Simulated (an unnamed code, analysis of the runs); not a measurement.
## A single-molecule junction: 1,4-phenylene with thiolate ends, between Au (111) faces with pyramids

Aim: how well does this molecule conduct, and through which levels?

The experiment to be reproduced. STM junctions of 1,4-benzenedithiol between gold under a temperature difference gave a thermopower of +8.7 μV/K at room temperature (Reddy et al., Science (2007), as cited in arXiv:1509.02817). A mean conductance of 0.011 G0 was reported over several thousand break junctions of 1,4-benzenedithiol on gold, and other work gave 0.011 to 0.015 G0 (as cited in arXiv:0907.4674).

Method: DFT PBE, plane waves, PAW; relaxation of a junction, electrodes held but for their tips, in the first sound run; inputs show where later runs differ, in the unnamed code.

This is a report of a sequence of runs, with most program output left out.

**1. The starting structure**

The cell holds 101 atoms: 89 Au, 2 S, 6 C and 4 H. Its edges and angles: a = 8.825 Å, b = 8.825 Å, c = 36.817 Å, α = 90.0°, β = 90.0°, γ = 60.0°. Electrodes: Au (111) 3x3 face with a four-atom pyramid; the apex atoms were set 8.332 Å apart; the free molecule is Sc1ccc(S)cc1. Regions: lower lead, 49 atoms (49 Au); bridge, 12 atoms (2 S, 6 C and 4 H); upper lead, 40 atoms (40 Au). The structure is stacked along c, and the current runs across the ab planes.

**2. Relaxation of the scattering region**

The bridge and the electrodes' tips relax, while 81 atoms stay at the lead's spacing, so that the ends still repeat as a lead.

The input, input.yaml:

```yaml
crystal:
  lattice:
    - [8.8246926292, 0.0, 0.0]
    - [4.4123463146, 7.6424079975, 0.0]
    - [0.0, 0.0, 36.8166095504]
  atoms:
    - { symbol: Au, position: [0.5, 0.5, 0.0] }
    - { symbol: Au, position: [0.5, 0.833333333, 0.0] }
    - { symbol: Au, position: [0.5, 0.166666667, 0.0] }
    - { symbol: Au, position: [0.833333333, 0.5, 0.0] }
    - { symbol: Au, position: [0.833333333, 0.833333333, 0.0] }
    - { symbol: Au, position: [0.833333333, 0.166666667, 0.0] }
    - { symbol: Au, position: [0.166666667, 0.5, 0.0] }
    - { symbol: Au, position: [0.166666667, 0.833333333, 0.0] }
    - { symbol: Au, position: [0.166666667, 0.166666667, 0.0] }
    - { symbol: Au, position: [0.611111111, 0.611111111, 0.065236238] }
    - { symbol: Au, position: [0.611111111, 0.944444444, 0.065236238] }
    - { symbol: Au, position: [0.611111111, 0.277777778, 0.065236238] }
    - { symbol: Au, position: [0.944444444, 0.611111111, 0.065236238] }
    - { symbol: Au, position: [0.944444444, 0.944444444, 0.065236238] }
    - { symbol: Au, position: [0.944444444, 0.277777778, 0.065236238] }
    - { symbol: Au, position: [0.277777778, 0.611111111, 0.065236238] }
    - { symbol: Au, position: [0.277777778, 0.944444444, 0.065236238] }
    - { symbol: Au, position: [0.277777778, 0.277777778, 0.065236238] }
    - { symbol: Au, position: [0.722222222, 0.722222222, 0.130472477] }
    - { symbol: Au, position: [0.722222222, 0.055555556, 0.130472477] }
    - { symbol: Au, position: [0.722222222, 0.388888889, 0.130472477] }
    - { symbol: Au, position: [0.055555556, 0.722222222, 0.130472477] }
    - { symbol: Au, position: [0.055555556, 0.055555556, 0.130472477] }
    - { symbol: Au, position: [0.055555556, 0.388888889, 0.130472477] }
    - { symbol: Au, position: [0.388888889, 0.722222222, 0.130472477] }
    - { symbol: Au, position: [0.388888889, 0.055555556, 0.130472477] }
    - { symbol: Au, position: [0.388888889, 0.388888889, 0.130472477] }
    - { symbol: Au, position: [0.833333333, 0.833333333, 0.195708715] }
    - { symbol: Au, position: [0.833333333, 0.166666667, 0.195708715] }
    - { symbol: Au, position: [0.833333333, 0.5, 0.195708715] }
[... 65 atom lines left out ...]
    - { symbol: Au, position: [0.055555556, 0.722222222, 0.934763762] }
    - { symbol: Au, position: [0.055555556, 0.055555556, 0.934763762] }
    - { symbol: Au, position: [0.055555556, 0.388888889, 0.934763762] }
    - { symbol: Au, position: [0.388888889, 0.722222222, 0.934763762] }
    - { symbol: Au, position: [0.388888889, 0.055555556, 0.934763762] }
    - { symbol: Au, position: [0.388888889, 0.388888889, 0.934763762] }
kpoints:
  mp_grid: { grid: [2, 2, 1] }
scf:
  occupations: { method: fermi_dirac, width: 0.1 }
hamiltonian:
  xc: pbe
relax:
  constraints:
    - { sites: [0, 1, 2, 3, 4, 5, 6, 7, 8, 9, 10, 11, 12, 13, 14, 15, 16, 17, 18, 19, 20, 21, 22, 23, 24, 25, 26, 27, 28, 29, 30, 31, 32, 33, 34, 35, 36, 37, 38, 39, 40, 41, 42, 43, 44, 65, 66, 67, 68, 69, 70, 71, 72, 73, 74, 75, 76, 77, 78, 79, 80, 81, 82, 83, 84, 85, 86, 87, 88, 89, 90, 91, 92, 93, 94, 95, 96, 97, 98, 99, 100] }
  f_tol: 0.05
  max_steps: 35
```

Command:

```console
$ dft run input.yaml --threads 16 --pin off --max-ram 61440MiB --backend cuda --events-out ev --progress --plain --runs-dir out
```

The job ended after 31 s (1 × NVIDIA GB200 with 16 threads of Arm Neoverse V2, shared host; peak memory 2.1 GiB; 97 s of CPU time).

This run has no spin polarisation although its electron count is odd.

The steps of the relaxation:

| step | energy less that of the first step (eV) | largest force component (eV/Å) |
| --- | --- | --- |
| 1 | 0.0000 | 1.2081 |
| 2 | -0.8063 | 0.7328 |
| 3 | -1.0242 | 0.3250 |
| 4 | -1.0606 | 0.1893 |
| 5 | -1.0736 | 0.0392 |
| 6 | -1.0736 | 0.0394 |
| 7 | -1.0757 | 0.0243 |
| 8 | -1.0782 | 0.0414 |
| 9 | -1.0799 | 0.0757 |
| 10 | -1.0816 | 0.0764 |
| 11 | -1.0836 | 0.0669 |
| 12 | -1.0846 | 0.1087 |
| 13 | -1.0854 | 0.0998 |
| 14 | -1.0870 | 0.0686 |
| 15 | -1.0897 | 0.0416 |

The atoms that moved most (Å):

| atom | dx | dy | dz | length |
| --- | --- | --- | --- | --- |
| H60 | 0.005 | -0.883 | 0.148 | 0.895 |
| H58 | -0.005 | 0.883 | -0.148 | 0.895 |
| S57 | 0.042 | -0.605 | 0.057 | 0.609 |
| S50 | -0.042 | 0.605 | -0.057 | 0.609 |
| C55 | -0.010 | -0.497 | 0.072 | 0.503 |
| C52 | 0.010 | 0.497 | -0.072 | 0.503 |
| H61 | 0.011 | -0.405 | 0.030 | 0.407 |
| H59 | -0.011 | 0.405 | -0.030 | 0.407 |

Numbers from this step:

```yaml
energy_at_zero_smearing: -1173650.8801 eV
```

The largest force component on a free atom ends at 0.042 eV/Å, under the limit of 0.05. The apex atoms end 9.02 Å apart, and their nearest bridge atoms lie at 2.30 Å (Au–S) and 2.30 Å (Au–S).

**3. The open system**

This step: DFT PBE, plane waves, PAW; transmission of a junction between electrodes (unnamed code).

The cell is now read as a scatterer between two semi-infinite leads, named by two sites one period apart. The scattering states in its self-consistent potential are matched to the leads' states at each energy. A mesh across the current samples the surface zone of the faces.

input.yaml: that of step 2 with these lines changed.

```diff
@@ -44,3 +44,3 @@
 kpoints:
-  mp_grid: { grid: [2, 2, 1] }
+  mp_grid: { grid: [4, 4, 1] }
 scf:
@@ -49,6 +49,12 @@
   xc: pbe
-relax:
-  constraints:
-    - { sites: [0, 1, 2, 3, 4, 5, 6, 7, 8, 9, 10, 11, 12, 13, 14, 15, 16, 17, 18, 19, 20, 21, 22, 23, 24, 25, 26, 27, 28, 29, 30, 31, 32, 33, 34, 35, 36, 37, 38, 39, 40, 41, 42, 43, 44, 65, 66, 67, 68, 69, 70, 71, 72, 73, 74, 75, 76, 77, 78, 79, 80, 81, 82, 83, 84, 85, 86, 87, 88, 89, 90, 91, 92, 93, 94, 95, 96, 97, 98, 99, 100] }
-  f_tol: 0.05
-  max_steps: 35
+output:
+  transmission:
+    leads: [[92, 4]]
+    e_range: [-1.54, 1.54]
+    de: 0.035
+    kmesh: [6, 6]
+  dos: { projected: true, e_range: [-5, 4] }
+  write_potential: true
+  write_density: true
+  volumetric_format: npy
+  elf: true
```

Atom lines that are left out differ too.

The job ended after 8.6 min (1 × NVIDIA GB200 with 16 threads; peak memory 39 GiB; 87 min of CPU time).

This step gave:

```yaml
energy_at_zero_smearing: -1173653.6654 eV
transmission_at_the_energy_nearest_the_fermi_level_one_spin: 0.2439
step_of_the_lead_s_hamiltonian: 11 meV
conductance_of_the_junction: 0.2847 G₀
conductance_of_the_bulk_lead_a_3x3_cell_mean_over_the_mesh: 7.225 G₀
channels_of_the_bulk_lead_one_spin_mean_over_the_mesh: 7.194
```

Table of transmission, one spin by energy, zero at the Fermi level:

| energy (eV) | transmission, one spin |
| --- | --- |
| -1.54 | 0.110 |
| -1.44 | 0.122 |
| -1.33 | 0.116 |
| -1.26 | 0.483 |
| -1.23 | 0.482 |
| -1.12 | 0.0600 |
| -1.01 | 0.0339 |
| -0.91 | 0.0235 |
| -0.81 | 0.0195 |
| -0.70 | 0.0196 |
| -0.59 | 0.0241 |
| -0.49 | 0.0367 |
| -0.39 | 0.0710 |
| -0.28 | 0.192 |
| -0.17 | 0.774 |
| -0.14 | 0.997 |
| -0.07 | 0.567 |
| 0.00 | 0.244 |
| 0.07 | 0.126 |
| 0.17 | 0.0654 |
| 0.28 | 0.0424 |
| 0.39 | 0.0316 |
| 0.49 | 0.0224 |
| 0.59 | 0.0184 |
| 0.70 | 0.0150 |
| 0.81 | 0.0148 |
| 0.91 | 0.015 |
| 1.01 | 0.0156 |
| 1.12 | 0.0164 |
| 1.23 | 0.0169 |
| 1.33 | 0.0217 |
| 1.44 | 0.0205 |
| 1.54 | 0.0234 |

Open channels of the lead, one spin against energy, zero at the Fermi level:

energy (eV), open channels of the lead, one spin and a bar from the least value:
```
   -1.505       4.69 
   -1.400       5.19 #####
   -1.295       5.19 #####
   -1.190       5.53 ########
   -1.085       5.86 ###########
   -1.015       6.03 ############
   -0.910       6.03 ############
   -0.805       6.03 ############
   -0.700       6.08 #############
   -0.595       6.08 #############
   -0.490       6.42 ################
   -0.385       6.75 ###################
   -0.315       7.42 #########################
   -0.210       7.25 ########################
   -0.105       7.14 #######################
    0.000       7.19 #######################
    0.105       7.25 ########################
    0.210       7.14 #######################
    0.315       7.25 ########################
    0.385       7.25 ########################
    0.490       7.25 ########################
    0.595       7.75 ############################
    0.700       7.81 #############################
    0.805       7.92 ##############################
    0.910       7.92 ##############################
    1.015       7.92 ##############################
    1.085       7.92 ##############################
    1.190       7.83 #############################
    1.295       7.50 ##########################
    1.400       7.50 ##########################
    1.505       7.83 #############################
```

Transmission over wavevector across the current, first component and second component. At 0.0000 eV from the Fermi level, one spin.

Values, 6 rows by 6 columns:
```
0.203 0.241 0.258 0.293 0.264 0.215
0.218 0.233 0.287 0.295 0.239 0.217
0.214 0.242 0.262 0.214 0.262 0.242
0.218 0.217 0.239 0.295 0.287 0.233
0.203 0.215 0.264 0.293 0.258 0.241
0.189 0.219 0.260 0.273 0.260 0.219
```
Columns: wavevector across the current, first component (fraction of b1) from -0.5 to 0.333; rows upwards: second component (fraction of b2) from -0.5 to 0.333.

The planar mean of the electrostatic potential energy, less the Fermi level oscillates, so the rows of the table below give means over windows of 2 Å about each position, cut where the curve ends. Its first 14 maxima inside the range that stand out by 2 % of the span (Å: eV): 1.2: 0.889, 3.7: 0.781, 6.0: 0.885, 8.5: 0.594, 10.8: 1.66, 13.1: 3.67, 15.0: 4.04, 16.5: 3.75, 17.7: 3.32, 19.0: 3.42, 21.9: 4.13, 23.9: 3.71, 25.9: 1.91, 28.4: 0.939. Its first 14 minima: 2.5: -16.0, 4.9: -16.2, 7.1: -15.8, 9.7: -15.8, 11.9: -1.76, 14.0: 2.70, 15.9: 3.30, 17.1: 2.33, 18.4: 1.41, 19.6: 2.23, 23.0: 2.69, 25.0: -1.84, 27.2: -16.1, 29.6: -16.2.

The planar mean of the electrostatic potential energy, less the Fermi level by z; means over each step:

z (Å), planar mean of the electrostatic potential energy, less the Fermi level (eV) and a bar from the least value:
```
        0       -9.4 
        2       -8.6 ##
        4       -7.1 ######
        6       -6.4 #######
        8       -7.1 #####
       10       -8.2 ###
       12        0.3 #######################
       14        3.3 ##############################
       16        3.4 ##############################
       18        2.5 ############################
       20        3.1 #############################
       22        3.4 ##############################
       24        1.8 ##########################
       26       -2.9 ###############
       28       -7.0 ######
       30       -8.7 ##
       32       -9.4 
       34       -8.5 ##
       36       -5.4 #########
```

By hand: the program gives 3.2710 × 10^13 S/m² over the cell's cross-section of 67.44 Å² = 6.744 × 10^-19 m², so one cell conducts 2.206 × 10^-5 S. Divided by G0 = 2e²/h = 7.748 × 10^-5 S this is 0.285 G0, a resistance of 45.3 kΩ.

The conductance is 0.285 G₀. The value hangs on where a semilocal functional puts the molecule's levels, which is known only roughly. The lead's Hamiltonian steps by 11.0 meV, which the program lets pass, though it counts in the error estimate. The largest term of the program's error estimate is 331 %, from the steps of its leads' Hamiltonians or their offsets.

**4. Landauer integrals**

This step: Landauer integrals over the computed T(E), interpolated linearly between its energies (analysis of the runs above).

Conductance and thermopower are moments of T(E) over the thermal window; sliding the window along E stands for a gate that leaves T(E) rigid.

Numbers from this step:

- conductance at 300 K, interpolated from T(E): 0.2880 G₀
- thermopower at 300 K: 77.55 μV/K
- Lorenz number over L0: 1.054

T(E) held rigid; rough near sharp steps of T(E). Conductance at 300 K against shift of the leads' level:

| shift of the leads' level (eV) | conductance at 300 K (G₀) |
| --- | --- |
| -1.200 | 0.257 |
| -1.100 | 0.0651 |
| -0.950 | 0.0274 |
| -0.850 | 0.0211 |
| -0.750 | 0.0195 |
| -0.650 | 0.0217 |
| -0.500 | 0.0370 |
| -0.400 | 0.0710 |
| -0.300 | 0.187 |
| -0.150 | 0.769 |
| -0.050 | 0.484 |
| 0.050 | 0.173 |
| 0.150 | 0.0804 |
| 0.300 | 0.0408 |
| 0.400 | 0.0302 |
| 0.500 | 0.0224 |
| 0.650 | 0.0168 |
| 0.750 | 0.0150 |
| 0.850 | 0.0149 |
| 0.950 | 0.0152 |
| 1.100 | 0.0163 |
| 1.200 | 0.0169 |

T(E) held rigid; rough near sharp steps of T(E). The thermopower at 300 K by shift of the leads' level:

| shift of the leads' level (eV) | thermopower at 300 K (μV/K) |
| --- | --- |
| -1.200 | 67.5 |
| -1.100 | 87.2 |
| -0.950 | 26.8 |
| -0.850 | 12.9 |
| -0.750 | -0.980 |
| -0.650 | -15.2 |
| -0.500 | -40.2 |
| -0.400 | -63.4 |
| -0.300 | -87.0 |
| -0.150 | -14.2 |
| -0.050 | 64.4 |
| 0.050 | 73.2 |
| 0.150 | 47.5 |
| 0.300 | 25.4 |
| 0.400 | 22.0 |
| 0.500 | 18.9 |
| 0.650 | 12.3 |
| 0.750 | 3.51 |
| 0.850 | -0.765 |
| 0.950 | -2.63 |
| 1.100 | -3.24 |
| 1.200 | -4.06 |

The two levels move by half the bias each and T(E) is held rigid. The current from the zero-bias T(E) by bias:

| bias (V) | current from the zero-bias T(E) (μA) |
| --- | --- |
| 0.000 | 0 |
| 0.100 | 2.34 |
| 0.200 | 5.22 |
| 0.300 | 8.54 |
| 0.400 | 11.5 |
| 0.500 | 13.4 |
| 0.600 | 14.6 |
| 0.700 | 15.3 |
| 0.800 | 15.8 |
| 0.900 | 16.1 |
| 1.000 | 16.4 |
| 1.100 | 16.6 |
| 1.200 | 16.8 |
| 1.300 | 16.9 |
| 1.400 | 17.1 |
| 1.500 | 17.2 |
| 1.600 | 17.3 |
| 1.700 | 17.4 |
| 1.800 | 17.6 |
| 1.900 | 17.8 |
| 2.000 | 17.9 |

By hand, Mott's formula: S = −(π²k²T/3e) d ln T/dE, and π²k²T/3e = 7.33 μV/K × eV at 300 K. The computed T is 0.567 at -0.070 eV and 0.126 at +0.070 eV, so d ln T/dE ≈ -10.8 per eV and S ≈ 78.9 μV/K, against 77.6 from the integrals.

The thermopower is 77.6 μV/K. The Lorenz ratio is 1.05, where the Wiedemann-Franz law gives 1. These values rest on a semilocal level alignment and on the mesh across the current. Moving the level by up to 0.1 eV either way gives 31 to 78 μV/K.

**5. The free molecule**

This step: DFT PBE, plane waves, PAW; relaxed free molecule in a box (unnamed code).

System of this step: free molecule Sc1ccc(S)cc1. The cell holds 14 atoms: 2 S, 6 C and 6 H. Cell: a = 16.040 Å, b = 13.520 Å, c = 10.560 Å, α = 90.0°, β = 90.0°, γ = 90.0°. Vacuum lies along a, b and c.

The free, neutral molecule, closed with hydrogen where the bridge has an open valence and else unchanged, gives a gap to hold against the spacing of the resonances in T(E).

The input, input.yaml:

```yaml
crystal:
  lattice:
    - [16.04, 0.0, 0.0]
    - [0.0, 13.52, 0.0]
    - [0.0, 0.0, 10.56]
  atoms:
    - { symbol: S, position: [0.3087685544, 0.5225309081, 0.5739603357] }
    - { symbol: C, position: [0.4155787241, 0.5093435273, 0.5320698689] }
    - { symbol: C, position: [0.451352531, 0.415721685, 0.5187160113] }
    - { symbol: C, position: [0.5355511013, 0.406331007, 0.4864148252] }
    - { symbol: C, position: [0.5847205262, 0.4903959793, 0.4680269344] }
    - { symbol: C, position: [0.5489467275, 0.5840178271, 0.4813808382] }
    - { symbol: C, position: [0.4647481684, 0.5934084948, 0.5136820809] }
    - { symbol: S, position: [0.6915306925, 0.4772085545, 0.4261363636] }
    - { symbol: H, position: [0.2805486284, 0.4445962817, 0.5081491936] }
    - { symbol: H, position: [0.414524, 0.3492125383, 0.5334980104] }
    - { symbol: H, position: [0.5623082541, 0.3328402367, 0.4761209137] }
    - { symbol: H, position: [0.5857752608, 0.6505270473, 0.4665987934] }
    - { symbol: H, position: [0.4379910664, 0.6668992702, 0.5239762393] }
    - { symbol: H, position: [0.7197507528, 0.555142697, 0.4919483987] }
kpoints:
  mp_grid: { grid: [1, 1, 1] }
scf:
  occupations: { method: fixed }
hamiltonian:
  xc: pbe
relax:
  f_tol: 0.03
  max_steps: 40
output:
  eigenvalues: true
  write_potential: true
  write_density: true
  volumetric_format: npy
```

It took 5.5 s on 1 × NVIDIA GB200 with 16 threads; peak memory 1.4 GiB; 14 s of CPU time.

Step by step:

| step | energy less that of the first step (eV) | largest force component (eV/Å) |
| --- | --- | --- |
| 1 | 0.0000 | 0.4711 |
| 2 | -0.0223 | 0.2283 |
| 3 | -0.0310 | 0.2270 |
| 4 | -0.0368 | 0.1741 |
| 5 | -0.0422 | 0.2394 |
| 6 | -0.0482 | 0.0273 |
| 7 | -0.0482 | 0.0268 |
| 8 | -0.0194 | 0.8381 |
| 9 | -0.0488 | 0.1363 |
| 10 | -0.0182 | 0.3825 |
| 11 | -0.0499 | 0.0078 |

Relaxation steps 8, 10 were tried and not accepted.

Forces are held to the 2 operations that the run works with; a distortion that breaks them can't arise in this run.

The atoms that moved most (Å):

| atom | dx | dy | dz | length |
| --- | --- | --- | --- | --- |
| H14 | -0.050 | 0.149 | -0.402 | 0.431 |
| H9 | 0.050 | -0.149 | 0.402 | 0.431 |
| S8 | 0.042 | -0.100 | 0.269 | 0.290 |
| S1 | -0.042 | 0.100 | -0.269 | 0.290 |
| H12 | 0.061 | -0.015 | 0.202 | 0.212 |
| H10 | -0.061 | 0.015 | -0.202 | 0.212 |
| C5 | 0.029 | -0.015 | 0.114 | 0.118 |
| C2 | -0.029 | 0.015 | -0.114 | 0.118 |

The relaxed structure:

```xyz
14
Lattice="16.0400 0.0000 0.0000 0.0000 13.5200 0.0000 0.0000 0.0000 10.5600" Properties=species:S:1:pos:R:3
S     4.9102    7.1643    5.7918
C     6.6372    6.9010    5.5051
C     7.2101    5.6296    5.3658
C     8.5772    5.4890    5.1441
C     9.4076    6.6155    5.0559
C     8.8347    7.8869    5.1952
C     7.4676    8.0275    5.4170
S    11.1346    6.3521    4.7692
H     4.5501    5.8618    5.7678
H     6.5876    4.7364    5.4316
H     9.0001    4.4889    5.0399
H     9.4572    8.7801    5.1294
H     7.0447    9.0275    5.5211
H    11.4947    7.6547    4.7933
```

Numbers from this step:

| Quantity | Value |
| --- | --- |
| HOMO LUMO gap | 3.439 eV |

The free molecule's gap is 3.44 eV. In the junction the levels shift and broaden, so this is a guide to their spacing and no more.

**6. Summary of results**

- HOMO-LUMO gap of the free, neutral molecule: 3.44 eV
- conductance, PBE: 0.285 G₀ (one error term of 331 %, so a rough value at best)
- thermopower, PBE: 77.6 μV/K (rough, as the conductance is)
- thermopower, measured: 8.7 μV/K (Reddy et al., Science (2007), as cited in arXiv:1509.02817)
- conductance, measured: 0.011 to 0.015 G₀ (as cited in arXiv:0907.4674)

**Reading.** The junction conducts 0.285 G₀ at 300 K; the nearest peak of T(E) above 0.3 on either side, where the window holds one (others may lie past its ends), lies 0.14 eV below the Fermi level. The computed thermopower of 78 μV/K stands against 8.7 μV/K measured, 8.9 times the nearest measured value. The computed conductance of 0.28 G₀ stands against 0.011 to 0.015 G₀ measured, 19 times the nearest measured value. One ideal geometry is set against a histogram over many junctions. The thermopower is positive: weighted over the thermal window, the transmission is larger below the Fermi level than above it, as where filled levels of the molecule and its contacts carry the current. A peak of T(E) lies close to the Fermi level, so the values hang on its place, which a semilocal functional gives only roughly, and a spin-polarised solution was not tried. The mesh of 6 × 6 points across the current is coarse: where the lead's channel count steps, T(E) can show bumps that belong to the mesh. Transport is coherent and elastic here: the atoms are frozen, so scattering by vibrations plays no part. The free region is short: held atoms still bear up to 0.7 eV/Å after a relaxation. Spin-orbit coupling is left out, which matters for the bands of heavy atoms. One term of the program's error estimate for a conductance, of a junction or of the perfect wire, reaches 331 % in this session. A cell with an odd number of electrons ran without spin; a level of the scatterer near the Fermi level could split if spin were allowed.

[Logs are printed without paths, hosts, clocks, repeated set-up lines and the standing remarks that a program may print on its own settings, such as how far it seeks lower states.]

[Hosts, paths, dates, database ids (printed as entryN), source tags and the programs' standing remarks are cut or masked in the printed files.]
